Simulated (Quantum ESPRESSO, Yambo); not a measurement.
CdTe (F-43m), treated twice.

Symmetry: F-43m, No. 216, cubic system. The conventional cell has a = 6.480 Å, b = 6.480 Å, c = 6.480 Å, α = 90.00°, β = 90.00°, γ = 90.00°. Nearest to Cd lie 4 Te at 2.81 Å. Te has 4 Cd at 2.81 Å nearest. Farther neighbours and most contacts between anions are not listed.

```
Cd Te
1.0
     0.00000    3.24000    3.24000
     3.24000    0.00000    3.24000
     3.24000    3.24000    0.00000
Cd Te
1 1
Direct
  0.00000 0.00000 0.00000
  0.25000 0.25000 0.25000
```

The cell and positions come from the Crystallography Open Database and are kept as given unless a step says otherwise. Spin-orbit coupling is left out unless a run names it.

The first (Yambo, G0W0 on PBE, norm-conserving files, 4×4×4 mesh, 137 bands, screening to 156.5 eV, Godby-Needs plasmon pole) moved the gap on the mesh from 0.77 eV to 1.54 eV.

Q: What gap does the second give (Yambo, one-shot Hartree-Fock on PBE, norm-conserving files, 4×4×4 mesh, 137 bands, static)?

6.52 eV, that is +4.98 eV from the first. Without screening, exchange opens the gap far too much.

The 4×4×4 mesh is coarse for this cell, which bears on the long-range parts of exchange and screening.

The many-body steps are scalar-relativistic: spin-orbit coupling is not in them.

Wall times in the study that this comes from, which may hold more runs than are used here (CdTe, 2 atoms, cutoff 94 Ry), all on 4 MPI ranks of Arm Neoverse V1, shared host:

| program | run | level | k-mesh | bands | wall time |
| --- | --- | --- | --- | --- | --- |
| Quantum ESPRESSO's pw.x | SCF | PBE | 6×6×6 | – | 18 s |
| Quantum ESPRESSO's pw.x | states at fixed density | PBE | 4×4×4 | 305 | 66 s |

Each time is that of one step. Some steps read the files of earlier runs, which need not all be listed here.

[Paths, hosts, dates, memory and timing lines, banners, echoed tables and standing remarks are left out of the program output.]

[Logs are printed without paths, hosts, clocks, repeated set-up lines and the standing remarks that a program may print on its own settings, such as how far it seeks lower states.]

[Runs of the session that timed out or met a known fault of the program may be left out.]

[Hosts, paths, dates, database ids (printed as entryN), source tags and the programs' standing remarks are cut or masked in the printed files.]

[This study's Quantum ESPRESSO runs used version 7.5.]
